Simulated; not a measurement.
# Formation energy and levels of the substitutional impurity F_O in SnO2 (P4_2/mnm)

Wanted: the transition levels of a substitutional impurity in SnO2 (P4_2/mnm), from a cell of 72 host atoms with 1 O taken out and 1 F put in.

Calculated with an electronic-structure code; place-levels on r2SCAN runs: charge-transition levels and formation energies with image-charge correction and potential alignment at the atomic sites; PAW set soft_1.

**Measured values to reproduce.**

“Study on the Photocatalytic Properties of Flower-Shaped SnO2” (2022, pmc:9565917) quotes from earlier work for SnO2, rutile (bulk crystal): band gap (experimental gap quoted from earlier work) 3.6 eV [literature value quoted in passing in the paper's theory part; sample, method and …].

This is a report of a sequence of runs, with most program output left out.

In doubt: warnings of the run leave room for a lower electronic state (in some of the runs), so energies may not be the lowest and differences between runs may mislead.

### Step 1. Starting point

The cell holds 72 atoms: 24 Sn, 47 O and 1 F. Its edges and angles: a = 9.516 Å, b = 9.516 Å, c = 9.602 Å, α = 90.0°, β = 90.0°, γ = 90.0°. It derives from SnO2 (space group P4_2/mnm). Nearest the centre at fractional (0.403, 0.597, 0.500): F28 at 0.00 Å, Sn25 at 2.06 Å, Sn62 at 2.07 Å, Sn68 at 2.07 Å, O45 at 2.61 Å, O65 at 2.92 Å, O71 at 2.92 Å, O30 at 2.92 Å.

Known beforehand: the electronic dielectric constant, (4.60, 4.60, 4.91), and the static one, (13.48, 13.48, 10.42), from a response run on this crystal (DFPT, PBEsol) at that run's own cell.

The cell's shortest repeat is 9.5 Å.

### Step 2. Charge states

A transition level is the Fermi level at which two charge states cost the same, so each charge needs its own total energy, at its own relaxed structure.

Random displacements of about 0.05 Å break the site symmetry at the start, so that the relaxation can reach a distorted minimum if there is one. Forces are taken at one point at (¼, ¼, ¼). The cell holds 1 electron more than the neutral one, with a uniform background that keeps it neutral on the whole.

The sampling was tested on the host first: at the k-points planned (1x1x1 shifted 0.25 0.25 0.25) its energy lies 0.000 eV an atom from the dense-mesh value, under the bound of 0.02 eV set for this test; that bounds the host's error, not the defect's.

One of the inputs; charge, spin and start change from state to state.

qm1.relax/input.yaml reads:

```yaml
crystal:
  lattice:
    - [9.51550307, 0.0, 0.0]
    - [0.0, 9.51550307, 0.0]
    - [0.0, 0.0, 9.60204439]
  atoms:
    - { symbol: Sn, position: [0.25, 0.25, 0.16666667] }
    - { symbol: Sn, position: [0.0, 0.0, 0.0] }
[... 4 atom lines left out ...]
    - { symbol: Sn, position: [0.25, 0.25, 0.5] }
[... 1 atom line left out ...]
    - { symbol: O, position: [0.09702862, 0.40297138, 0.5] }
[... 2 atom lines left out ...]
    - { symbol: O, position: [0.34702862, 0.34702862, 0.33333333] }
[... 5 atom lines left out ...]
    - { symbol: O, position: [0.34702862, 0.34702862, 0.66666667] }
    - { symbol: Sn, position: [0.25, 0.75, 0.16666667] }
[... 2 atom lines left out ...]
    - { symbol: O, position: [0.40297138, 0.59702862, 0.16666667] }
[... 2 atom lines left out ...]
    - { symbol: Sn, position: [0.25, 0.75, 0.5] }
[... 2 atom lines left out ...]
    - { symbol: F, position: [0.40297138, 0.59702862, 0.5] }
    - { symbol: O, position: [0.15297138, 0.65297138, 0.33333333] }
    - { symbol: O, position: [0.34702862, 0.84702862, 0.33333333] }
[... 3 atom lines left out ...]
    - { symbol: O, position: [0.40297138, 0.59702862, 0.83333333] }
    - { symbol: O, position: [0.15297138, 0.65297138, 0.66666667] }
    - { symbol: O, position: [0.34702862, 0.84702862, 0.66666667] }
[... 8 atom lines left out ...]
    - { symbol: O, position: [0.59702862, 0.40297138, 0.5] }
[... 15 atom lines left out ...]
    - { symbol: Sn, position: [0.75, 0.75, 0.5] }
    - { symbol: Sn, position: [0.5, 0.5, 0.33333333] }
    - { symbol: O, position: [0.59702862, 0.90297138, 0.5] }
[... 1 atom line left out ...]
    - { symbol: O, position: [0.65297138, 0.65297138, 0.33333333] }
[... 2 atom lines left out ...]
    - { symbol: Sn, position: [0.5, 0.5, 0.66666667] }
[... 2 atom lines left out ...]
    - { symbol: O, position: [0.65297138, 0.65297138, 0.66666667] }
    - { symbol: O, position: [0.84702862, 0.84702862, 0.66666667] }
  host:
    repeats: [2, 2, 3]
    atoms:
      - { symbol: Sn, position: [0.5, 0.5, 0.5] }
      - { symbol: Sn, position: [0.0, 0.0, 0.0] }
      - { symbol: O, position: [0.19405723, 0.80594277, 0.5] }
      - { symbol: O, position: [0.80594277, 0.19405723, 0.5] }
      - { symbol: O, position: [0.30594277, 0.30594277, 0.0] }
      - { symbol: O, position: [0.69405723, 0.69405723, 0.0] }
total_charge: -1
basis:
  ecutwfc: 500
  xc_grid: 2
hamiltonian:
  xc: r2scan
  pseudopotentials: { kind: paw, paw: { folder: soft_1 } }
kpoints:
  mp_grid: { grid: [1, 1, 1], shift: [0.25, 0.25, 0.25] }
scf:
  occupations: { method: fixed }
  max_iter: 60
output:
  forces: true
  charged_corrections:
    epsilon: [4.6, 4.6, 4.91]
    static_epsilon: [13.48, 13.48, 10.42]
    defect_position: [0.402971, 0.597029, 0.5]
relax:
  f_tol: 0.02
  max_steps: 80
  random_displacement: { amplitude: 0.05, seed: 5351 }
checkpoint:
  write: "../qm1.relax.run"
  compress: false
  write_wavefunctions: true
  write_every: 100000
```

Command:

```sh
dft run input.yaml --threads 4 --pin off --max-ram 15073MiB --backend cpu --events-out ev --progress --plain --runs-dir out
```

The relaxed structure is kept and the sampling changed to a 2×2×2 shifted mesh.

The run of this state that the levels use, under r2SCAN:

qm1.point/input.yaml reads:

```yaml
crystal:
  checkpoint: "../qm1.relax.run"
  host: checkpoint
total_charge: -1
basis:
  ecutwfc: 500
  xc_grid: 2
hamiltonian:
  xc: r2scan
  pseudopotentials: { kind: paw, paw: { folder: soft_1 } }
kpoints:
  mp_grid: { grid: [2, 2, 2], shift: [0.5, 0.5, 0.5] }
scf:
  occupations: { method: fermi_dirac, width: 0.01 }
  max_iter: 60
output:
  forces: true
  eigenvalues: true
  charged_corrections:
    epsilon: [4.6, 4.6, 4.91]
    static_epsilon: [13.48, 13.48, 10.42]
    defect_position: [0.402971, 0.597029, 0.5]
  eigenstates: { localisation: true }
  populations: true
  band_densities: [{ bands: [v1, v1] }, { bands: [c1, c1] }]
  write_density: true
  write_potential: true
  volumetric_format: npy
checkpoint:
  read: "../qm1.relax.run"
  write: "../qm1.point.run"
  compress: false
  write_wavefunctions: false
  write_every: 100000
```

Relaxations under r2SCAN at one point at (¼, ¼, ¼); times on 4 threads of Arm Neoverse V2, shared host:

| charge | moment (μB) | occupations | outcome | steps | largest displacement against the far atoms (Å) | time |
| --- | --- | --- | --- | --- | --- | --- |
| −1 | 0 | fixed | converged | 5 | 0.14 | 2.4 min |
| 0 | 1 | fixed | converged | 5 | 0.14 | 5.2 min |
| +1 | 0 | fixed | converged | 6 | 0.14 | 2.7 min |

Single points under r2SCAN at a 2×2×2 shifted mesh; times on 4 threads of Arm Neoverse V2, shared host:

| charge | moment (μB) | occupations | outcome | time |
| --- | --- | --- | --- | --- |
| −1 | 0 | fermi-dirac | converged | 3 min |
| 0 | 1 | fermi-dirac | converged | 6 min |
| +1 | 0 | fermi-dirac | converged | 2.5 min |

Distances (Å) from F28 to the nearest atoms after relaxation with r2SCAN:

| charge | moment (μB) | 1. | 2. | 3. | 4. | 5. | 6. |
| --- | --- | --- | --- | --- | --- | --- | --- |
| −1 | 0 | Sn 2.17 | Sn 2.21 | Sn 2.21 | O 2.61 | O 2.86 | O 2.86 |
| 0 | 1 | Sn 2.18 | Sn 2.20 | Sn 2.20 | O 2.60 | O 2.86 | O 2.86 |
| +1 | 0 | Sn 2.18 | Sn 2.20 | Sn 2.20 | O 2.59 | O 2.86 | O 2.86 |

### Step 3. Placing the levels, r2SCAN

A charged cell interacts with its images and the background, and its potential has another zero than the host's. place-levels removes the first by a point-charge model, screened by the static dielectric constant since the ions have relaxed around the charge, and the second by comparing potentials at atoms far from the defect.

The host is a run of the defect-free crystal in the same cutoffs, grids and k-points, so that basis and sampling errors cancel in part in the differences. The host is run in a cell of 6 atoms on a matching mesh. Its band edges are searched through the zone by a band path, so the gap is smaller than, or equal to, that on the mesh. Chemical potentials are energies per atom of O (O2 molecule) and F (F2 molecule), run with the same functional and cutoff.

levels.point.yaml reads:

```yaml
host:
  run: host.point.run
states: [qm1.point.run, q0_M1.point.run, qp1.point.run]
geometry_from:
  qm1.point.run: qm1.relax.run
  q0_M1.point.run: q0_M1.relax.run
  qp1.point.run: qp1.relax.run
  host.point.run: host.relax.run
chemical_potentials:
  O:
    energy: -565.989614
    dataset: <sha256 of the dataset>
  F:
    energy: -806.862156
    dataset: "<sha256 of the dataset>"
epsilon: [4.6, 4.6, 4.91]
static_epsilon: [13.48, 13.48, 10.42]
vertical:
  - { from: qm1.point.run, to: qm1.point_neutral.run }
  - { from: qp1.point.run, to: qp1.point_neutral.run }
```

Command:

```sh
dft place-levels levels.point.yaml -- --threads 4 --pin off --max-ram 15073MiB
```

Wall time 0.34 s (4 threads of Arm Neoverse V2, shared host).

Levels between the charges placed, in eV above the valence top:

|  | gap (eV) | (+1/0) | (0/−1) |
| --- | --- | --- | --- |
| r2SCAN | 1.80 | 1.81 | 1.80 |

Corrections by state:

| charge | moment (μB) | image terms and alignment (eV) | band filling (eV) | ε used | over the lowest of its charge, as the program ranks them, band filling apart (eV) |
| --- | --- | --- | --- | --- | --- |
| +1 | 0.0 | 0.153 | - | principal values (10.42, 13.48, 13.48) | 0.000 |
| 0 | 1.0 | 0.000 | -0.806 | - | 0.000 |
| −1 | 0.0 | 0.024 | -1.824 | principal values (10.42, 13.48, 13.48) | 0.000 |

The charged structures listed were also run neutral, and place-levels reads from each pair, by the potential or the spins, how wide the charge is by which they differ; that can be the carrier of either run.

| charge | rms radius (Å) | spread where it is widest against the cell (Å) | wide from (Å) | reading |
| --- | --- | --- | --- | --- |
| +1 | 6.5 | 3.95 | 1.66 | wide |
| −1 | 6.5 | 3.95 | 1.66 | wide |

The neutral runs of these pairs need not share the spin of the lowest neutral state, and very wide values only mean spread over the cell.

From the program's caveats on the states, each cut to its opening words:

- charge +1, −1: it parts from the run at its places by a charge that spreads by about 3.9 Å along one vector (1.7 Å or more is wide), by its potential at epsilon [4.6, 4.6, [...]
- charge +1, 0 (1 μB), −1: its displacements don't fall off away from the defect: farther atoms stand 0.027 Å off the host's places
- charge 0 (1 μB): a band-filling correction moves a carrier to the host's band edge, which changes its energy by -0.806 eV
- charge 0 (1 μB): flagged: stability check not made
- charge −1: a band-filling correction moves a carrier to the host's band edge, which changes its energy by -1.824 eV

The host's formation energy from the elements is -1.867 eV per atom; it sets how far the chemical potentials can move.

Formation energies (eV), O-rich (Δμ(O) = 0.00 eV, Δμ(Sn) = -5.60 eV, Δμ(F) = 0.00 eV):

| charge | Fermi level at the valence top | at the conduction bottom |
| --- | --- | --- |
| +1 | -2.37 | -0.57 |
| 0 | -0.56 | -0.56 |
| −1 | 1.24 | -0.56 |

Formation energies (eV), Sn-rich (Δμ(Sn) = 0.00 eV, Δμ(O) = -2.80 eV, Δμ(F) = 0.00 eV):

| charge | Fermi level at the valence top | at the conduction bottom |
| --- | --- | --- |
| +1 | -5.17 | -3.37 |
| 0 | -3.36 | -3.36 |
| −1 | -1.56 | -3.36 |

### Step 4. The same at the relaxations' own k-points

The relaxations' own energies give the levels at their sampling, for comparison.

levels.relax_mesh.yaml reads:

```yaml
host:
  run: host.relax.run
states: [qm1.relax.run, q0_M1.relax.run, qp1.relax.run]
chemical_potentials:
  O:
    energy: -565.989614
    dataset: <sha256 of the dataset>
  F:
    energy: -806.862156
    dataset: "<sha256 of the dataset>"
```

Command:

```sh
dft place-levels levels.relax_mesh.yaml -- --threads 4 --pin off --max-ram 15073MiB
```

The job ended after 0.12 s (4 threads).

Levels between neighbouring charges, in eV above the valence top:

|  | gap (eV) | (+1/0) | (0/−1) |
| --- | --- | --- | --- |
| one point at (¼, ¼, ¼) | 1.80 | 1.81 | 1.80 |
| a 2×2×2 shifted mesh | 1.80 | 1.81 | 1.80 |

Going from one point at (¼, ¼, ¼) to a 2×2×2 shifted mesh moves formation energies against the elements by up to 0.00 eV; band-filling terms, which differ between samplings, are in these energies.

### Step 5. What came out

| Item | Value |
| --- | --- |
| gap of the host | 1.80 eV (r2SCAN) |
| level (plus 1/0) | 1.81 eV above the valence top, past the conduction bottom, not a change between lowest states (2.62 eV above the valence top without the band-filling term) |
| level (0/minus 1) | 1.80 eV above the valence top, at the conduction bottom, not a change between lowest states (2.81 eV above the valence top without the band-filling term) |
| lowest of the charges placed, just above the valence top (0.02 eV) | +1 |
| lowest of the charges placed, just below the conduction bottom (0.02 eV) | +1 |
| lowest formation energy at mid-gap of the charges run, O-rich | -1.47 eV |
| lowest formation energy at mid-gap of the charges run, Sn-rich | -4.27 eV |

What this shows: Of the charges placed (−1, 0 and +1), +1 is the lowest from 0.02 eV above the valence top to 0.02 eV below the conduction bottom, a gap of 1.80 eV. Charges above +1 were not placed, so these runs say nothing of levels that involve them. States placed: +1 at 0 μB; 0 at 1 μB; −1 at 0 μB. Other spin states or structures, where not listed, weren't placed. The program finds carriers beyond a band edge of the host and adds a band-filling term at charge −1 (-1.82 eV) and 0 (-0.81 eV); steps to such a charge show no bound level, and a defect level inside a band would be read the same way. F is taken at its element; compounds, which aren't counted here, bound the chemical potentials and would shift these formation energies. The lowest formation energy (O-rich and Sn-rich) is negative across the gap, so the defect would form by itself: these chemical potentials lie beyond what competing compounds allow, or the host is unstable against it. Going from one point at (¼, ¼, ¼) to a 2×2×2 shifted mesh moves formation energies against the elements by up to 0.00 eV; band-filling terms, which differ between samplings, are in these energies. Limits: r2SCAN makes the gap too small and tends to spread out bound carriers; where a gas molecule sets a chemical potential or the host's formation energy, its binding is uncorrected; spin–orbit coupling, which can matter with heavy atoms, is left out.

Comparison with the measured values:

| quantity | measured | r2SCAN |
| --- | --- | --- |
| band gap (least gap of the host) (eV) | 3.6 | 1.80 (-1.80 eV) |

Measured values from pmc:9565917 (2022).

Verdict: The band gap is off by -1.80 eV. Local and semilocal functionals usually give gaps below the measured ones. Spin-orbit coupling, left out here, can change the gap with such heavy elements. Zero-point and thermal motion shift the measured gap.

[Logs are printed without paths, hosts, clocks, repeated set-up lines and the standing remarks that a program may print on its own settings, such as how far it seeks lower states.]

[Hosts, paths, dates, database ids (printed as entryN), source tags and the programs' standing remarks are cut or masked in the printed files.]

[Where a table of states has a column of steps, it counts the stored structures, which are thinned; the runs took as many ionic steps or more.]

[A defect's name tells the site on which it was built; relaxed atoms can leave that site.]

[For some hosts the program warned that the k-mesh of the response run may be too coarse for force constants and the static dielectric constant; such warnings are not shown here.]
